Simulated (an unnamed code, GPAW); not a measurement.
## Energy-loss spectra of BeI2 (model structure) at finite momentum

What would EELS show for BeI2 (model structure) at finite q? The cell was made here by substitution or stacking, whether or not such a phase is known. The cell is first relaxed with the unnamed code.

Calculated with GPAW 26.7.0; DFT, PBE, plane-wave PAW (GPAW data sets), scalar-relativistic, RPA, finite momentum transfer.

### Step 1. The structure

The cell holds 3 atoms: 2 I and 1 Be. Its edges and angles: a = 3.740 Å, b = 3.740 Å, c = 30.015 Å, α = 90.0°, β = 90.0°, γ = 120.0°. All Mg replaced by Be in a single layer of MgI2. Vacuum lies along c. The height across the vacuum is the one that the program set for its solve, not the one typed.

### Step 2. Relaxation

The structure was built or cut out here, so it is relaxed before any spectrum is computed.

This step: DFT, PBE, plane-wave PAW, default files, scalar-relativistic, relaxation (unnamed code).

The input, input.yaml:

```yaml
crystal:
  lattice:
    - [3.7398329389, 0.0, 0.0]
    - [-1.8699164694, 3.238790331, 0.0]
    - [0.0, 0.0, 19.44]
  atoms:
    - { symbol: I, position: [0.0, 0.0, 0.57992526] }
    - { symbol: I, position: [0.6666666667, 0.3333333333, 0.42007474] }
    - { symbol: Be, position: [0.3333333333, 0.6666666667, 0.5] }
  periodic: [true, true, false]
kpoints:
  mp_grid: { grid: [7, 7, 1] }
scf:
  occupations: { method: fermi_dirac, width: 0.05 }
hamiltonian:
  xc: pbe
output:
  forces: true
  stress: true
relax:
  f_tol: 0.02
  max_steps: 50
  cell: {}
```

Command:

```sh
$ dft run input.yaml --threads 1 --pin off --max-ram 4096MiB --backend cpu --events-out ev --progress --plain --runs-dir out
```

Numbers of over 12 decimals in the logs are rounded to 6 here.

Output:

```text
[...]
F+E_penalty+E_count = -15119.45698985 eV   max|allowed force component| = 1.339e-3 eV/Å   (the final SCF, on the basis selected at the relaxed cell)
  cell:  # Å, volume = 385.0541 Å³
    - [3.848810, -2.9708575993905216e-11, 0]
    - [-1.924405, 3.333167, 0]
    - [0, 0, 30.0149882176]
  atoms:
    - { symbol: I, position: [0, 0, 0.374251] }
    - { symbol: I, position: [0.666667, 0.333333, 0.273425] }
    - { symbol: Be, position: [0.333333, 0.666667, 0.323838] }
[key lines of the parts left out:]
SCF converged after 8 iterations
Free energy (F): -15119.456990 eV
Fermi energy:    -4.535060 eV
P = ½ c Tr σ = 0.0211 N/m
```

Elapsed: 15 s, on 1 thread of AMD EPYC 9R45, shared host; peak memory 0.57 GiB.

With the open boundary the program solves in a cell lengthened to 30.0 Å along the normal; volumes below are of that cell.

Step by step:

```
step  energy less that of the first step (eV)  largest force component (eV/Å)  volume (Å³)
   1                                   0.0000                          0.1827       363.56
   2                                   0.1533                          1.4025       386.58
   3                                  -0.0372                          0.1396       374.43
   4                                  -0.0486                          0.0394       381.11
   5                                  -0.0503                          0.0013       385.05
  6*                                  -0.0508                          0.0013       385.05
```

Relaxation steps marked * repeat the geometry before them on a plane-wave basis chosen anew for their cell, so energy and pressure can jump there. Relaxation step 2 was tried and not accepted.

The run keeps the 12 symmetry operations that it works with, so distortions that break them were not tested.

```
cell as run  before  after  change
      a (Å)   3.740  3.849  +2.9 %
      b (Å)   3.740  3.849  +2.9 %
```

The atoms that moved most (Å, along periodic axes as changes of fractional coordinates times the final cell, across vacuum about the mean position):

```
atom     dx     dy      dz  length
  I1  0.000  0.000  -0.041   0.041
  I2  0.000  0.000   0.041   0.041
```

The relaxed structure:

```xyz
3
Lattice="3.8488 0.0000 0.0000 -1.9244 3.3332 0.0000 0.0000 0.0000 30.0150" Properties=species:S:1:pos:R:3
I     0.0000    0.0000   11.2332
I     1.9244    1.1111    8.2068
Be    0.0000    2.2221    9.7200
```

The relaxation ends with a largest force component of 0.0013 eV/Å.

### Step 3. Ground state

First the ground state: is it a metal or has it a gap?

This step: DFT, PBE, plane-wave PAW (GPAW data sets), scalar-relativistic, ground state (GPAW 26.7.0).

The cell differs from the one that the last finished run ended in (c 30.015 → 19.440 Å).

The input, gs.py:

```python
from ase import Atoms
from ase.dft.bandgap import bandgap
from gpaw import GPAW, PW, FermiDirac

atoms = Atoms(['I', 'I', 'Be'],
              cell=[[3.848810172326, -0.000000000029, 0.000000000000],
                    [-1.924405086138, 3.333167383592, 0.000000000000],
                    [0.000000000000, 0.000000000000, 19.440000000000]],
              scaled_positions=[[0.000000000000, 0.000000000000, 0.577837010400],
                                [0.666666666667, 0.333333333333, 0.422162989600],
                                [0.333333333333, 0.666666666667, 0.500000000000]],
              pbc=[True, True, False])
atoms.calc = GPAW(mode=PW(450), xc='PBE', kpts={'size': (7, 7, 1), 'gamma': True},
                  occupations=FermiDirac(0.05), maxiter=150, txt='gs.txt')
print('energy (eV)', atoms.get_potential_energy())
print('Fermi level (eV)', atoms.calc.get_fermi_level())
print('valence electrons', atoms.calc.get_number_of_electrons())
print('gap (eV)', bandgap(atoms.calc, output=None)[0])
print('direct gap (eV)', bandgap(atoms.calc, direct=True, output=None)[0])
atoms.calc.write('gs.gpw')
```

Command:

```sh
$ OMP_NUM_THREADS=1 python gs.py
```

Output:

```text
__  _  _
 | _ |_)|_||  |
 |__||  | ||/\| - 26.7.0

Versions:
  Python: 3.12.14
  ASE:    3.29.0
  Numpy:  2.5.5
  Scipy:  1.18.1
  Libxc:  7.0.0

Input parameters:
  mode=PW(ecut=450.000000),
  kpts=MonkhorstPack(size=(7, 7, 1), gamma=True),
  maxiter=150,
  occupations=Occupations(name='fermi-dirac', width=0.05, fixmagmom=False),
  xc=XC(name='PBE')

Diagonalizing LCAO Hamiltonian
Converting LCAO to pw mode

       I
[...]
|         10 |         2.175 |     0.000 |
|         11 |         2.175 |     0.000 |

Gap: 2.610 eV
Transition (v -> c):
  (s=0, k=1, n=7, [0.14, 0.00, 0.00]) -> (s=0, k=5, n=8, [0.43, 0.00, 0.00])
Direct/indirect transitions are different
Direct gap: 3.047 eV
Transition at: (s=0, k=5, n=7, [0.43, 0.00, 0.00])
vacuum-level: 3.288  # V

--- standard output ---
energy (eV) -7.586624
Fermi level (eV) -1.132592
valence electrons 16.0
gap (eV) 2.609640
direct gap (eV) 3.046854
[key lines of the parts left out:]
Converged in 9 steps
Free energy:      -7.586624
dipole moment: (-7.707883, -17.318655, 0.000225)  # |e|*Ang
```

Numbers from this step:

| Quantity | Value |
| --- | --- |
| energy | -7.587 eV |
| Fermi energy | -1.133 eV |
| gap on the k-mesh | 2.610 eV |
| direct gap on the mesh | 3.047 eV |
| electrons | 16 |

There is a gap, 2.61 eV on this mesh (points off the mesh can give less).

### Step 4. Bands for the response

At the fixed density, many empty bands are solved on the mesh of the response, since the spectrum sums over them.

This step: DFT, PBE, plane-wave PAW (GPAW data sets), scalar-relativistic, bands at fixed density (GPAW 26.7.0).

The input, nscf.py:

```python
from ase.dft.bandgap import bandgap
from gpaw import GPAW, FermiDirac

calc = GPAW('gs.gpw').fixed_density(kpts={'size': (16, 16, 1), 'gamma': True}, nbands=54, convergence={'bands': 48},
                                    occupations=FermiDirac(0.001), txt='nscf.txt')
print('gap (eV)', bandgap(calc, output=None)[0])
print('direct gap (eV)', bandgap(calc, direct=True, output=None)[0])
print('top band over the Fermi level (eV)', min(calc.get_eigenvalues(kpt=k)[47] for k in range(len(calc.get_ibz_k_points()))) - calc.get_fermi_level())
calc.write('full.gpw', mode='all')
```

Command:

```sh
$ OMP_NUM_THREADS=1 python nscf.py
```

Output:

```text
Diagonalizing LCAO Hamiltonian
Converting LCAO to pw mode
convergence criteria:
- Maximum integral of absolute [eigenst]ate change: 4e-08 eV^2 / valence electron
maximum number of iterations: 150

SCF iterations
|iter     |      energy | eigst |  dens |
|iter:   1||             | +3.71 |       |
|iter:   2||             | +2.32 |       |
|iter:   3||             | +1.27 |       |
[...]
|iter:  14||             | -6.63 |       |
|iter:  15||             | -7.04 |       |
|iter:  16||             | -7.48c|       |
SCF steps: 16
  __  _  _
 | _ |_)|_||  |
 |__||  | ||/\| - 26.7.0

Versions:
  Python: 3.12.14
  ASE:    3.29.0
  Numpy:  2.5.5
  Scipy:  1.18.1
  Libxc:  7.0.0

Input parameters:
  mode=PW(ecut=450.000000),
  convergence={'bands': 48},
  gpts=array([20, 20, 96]),
  kpts=MonkhorstPack(size=(16, 16, 1), gamma=True),
  maxiter=150,
  nbands=54,
  occupations=Occupations(name='fermi-dirac', width=0.001, fixmagmom=False),
  parallel={},
  xc=XC(name='PBE')

--- standard output ---
gap (eV) 2.526957
direct gap (eV) 3.001745
top band over the Fermi level (eV) 17.205691
```

Read-outs, printed or worked out from the files:

* gap on the k-mesh: 2.527 eV
* direct gap on the mesh: 3.002 eV

### Step 5. Loss at finite momentum

The inverse dielectric function at finite momentum is what electrons and inelastic X-rays measure.

This step: DFT, PBE, plane-wave PAW (GPAW data sets), scalar-relativistic, RPA, finite momentum transfer (GPAW 26.7.0).

The input, eels.py:

```python
import numpy as np
from gpaw.response.df import DielectricFunction

df = DielectricFunction('full.gpw', frequencies={'type': 'nonlinear', 'domega0': 0.03, 'omega2': 8},
                        ecut=80,
                        eta=0.1,
                        nbands=48,
                        truncation='2D',
                        txt='df.txt')
for i, q_c in enumerate([[0.0000000000, 0.1250000000, 0.0000000000], [0.0000000000, 0.2500000000, 0.0000000000], [0.0000000000, 0.5000000000, 0.0000000000]]):
    df.get_eels_spectrum(xc='RPA', q_c=np.array(q_c), filename=f'eels_{i}.csv')
```

Command:

```sh
$ OMP_NUM_THREADS=1 python eels.py
```

Output:

```text
Using integrator: PointIntegrator
NonLinearFrequencyDescriptor(from 0.000 to 33.197 eV, 408 points)
Nonperiodic BCs:  [False False  True]
Using integrator: PointIntegrator
NonLinearFrequencyDescriptor(from 0.000 to 33.197 eV, 408 points)
Nonperiodic BCs:  [False False  True]

Calculating chi0 body with:
    Ground state adapter containing:
    Number of spins: 1
    Number of kpoints: 256
    Number of irreducible kpoints: 30
    Number of completely occupied states: 8
    Number of partially occupied states: 8

    Linear response parametrization:
    q_c: [0.0, 0.125, 0.0]
    Number of frequency points: 408
    Planewave cutoff: 80.0
    Number of bands: 48
    Number of planewaves: 399
    Broadening (eta): 0.1

Integrating chi0 body.

Symmetries of q_c:
    Direct symmetries (Uq -> q): 2
    Indirect symmetries (TUq -> q): 0
In total 2 allowed symmetries.

136 groups of equivalent kpoints. 46.875% reduction.

Integral kind: spectral function
```

This step gave:

| Quantity | Value |
| --- | --- |
| centre of weight of the strongest loss peak in the window | 13.17 eV |

The loss function −Im 1/ε(q,E) has structure finer than the step of the table below, so its rows give means over 0.5 eV, whole bins alone (the curve runs from 0 to 17.2 eV). Peaks (eV: height): q = 0.24 Å⁻¹ 13.95: 0.998; q = 0.47 Å⁻¹ 8.45: 0.310, 16.13: 0.610; q = 0.94 Å⁻¹ 14.77: 0.241, 16.54: 0.278.

The momentum lies along (0.00, 1.00, 0.00); shown as far as the bands summed reach, 17 eV; for a sheet the height is as the program scales it. Table of loss function −Im 1/ε(q,E) by energy loss; means over each step:

```
energy loss (eV)  q = 0.24 Å⁻¹  q = 0.47 Å⁻¹  q = 0.94 Å⁻¹
             0.5        4.5e-4        2.5e-4        1.5e-4
             1.0        9.2e-4        5.1e-4        3.0e-4
             1.5       0.00146        8.0e-4        4.8e-4
             2.0       0.00211       0.00115        7.1e-4
             2.5       0.00303       0.00165       0.00119
             3.0       0.00558       0.00289       0.00289
             3.5        0.0161       0.00837       0.00715
             4.0        0.0289        0.0191        0.0130
             4.5        0.0466        0.0289        0.0173
             5.0        0.0665        0.0286        0.0214
             5.5        0.0948        0.0318        0.0273
             6.0         0.152        0.0532        0.0410
             6.5         0.211        0.0821        0.0595
             7.0         0.267         0.127        0.0828
             7.5         0.335         0.203         0.105
             8.0         0.490         0.274         0.119
             8.5         0.541         0.293         0.113
             9.0         0.514         0.237        0.0980
             9.5         0.523         0.230         0.107
            10.0         0.558         0.213         0.119
            10.5         0.570         0.236         0.127
            11.0         0.680         0.306         0.138
            11.5         0.699         0.338         0.151
            12.0         0.724         0.343         0.169
            12.5         0.791         0.380         0.166
            13.0         0.838         0.399         0.165
            13.5         0.874         0.461         0.171
            14.0         0.944         0.531         0.201
            14.5         0.803         0.540         0.222
            15.0         0.707         0.588         0.225
            15.5         0.592         0.548         0.205
            16.0         0.626         0.582         0.235
            16.5         0.552         0.585         0.269
```

### Step 6. Outcome

```json
{"centre of weight of the strongest loss peak in the window (loss at finite momentum, q = 0.24 per Å)": "13.2 eV"}
```

At q = 0.24 Å⁻¹ the loss function has distinct maxima near 9.9 eV, 11.1 eV, 14.0 eV and 16.0 eV. Heights and fine structure depend on the k-mesh and the broadening typed. Spin-orbit coupling is left out although heavy atoms are present. The window ends at 17 eV, and stronger loss can lie above it. Excitons are missing, and the PBE gap sets the onset of loss too low as a rule.

[Machine, clock and banner lines and Python warnings are left out of the logs.]

[Logs are printed without paths, hosts, clocks, repeated set-up lines and the standing remarks that a program may print on its own settings, such as how far it seeks lower states.]

[Hosts, paths, dates, database ids (printed as entryN), source tags and the programs' standing remarks are cut or masked in the printed files.]
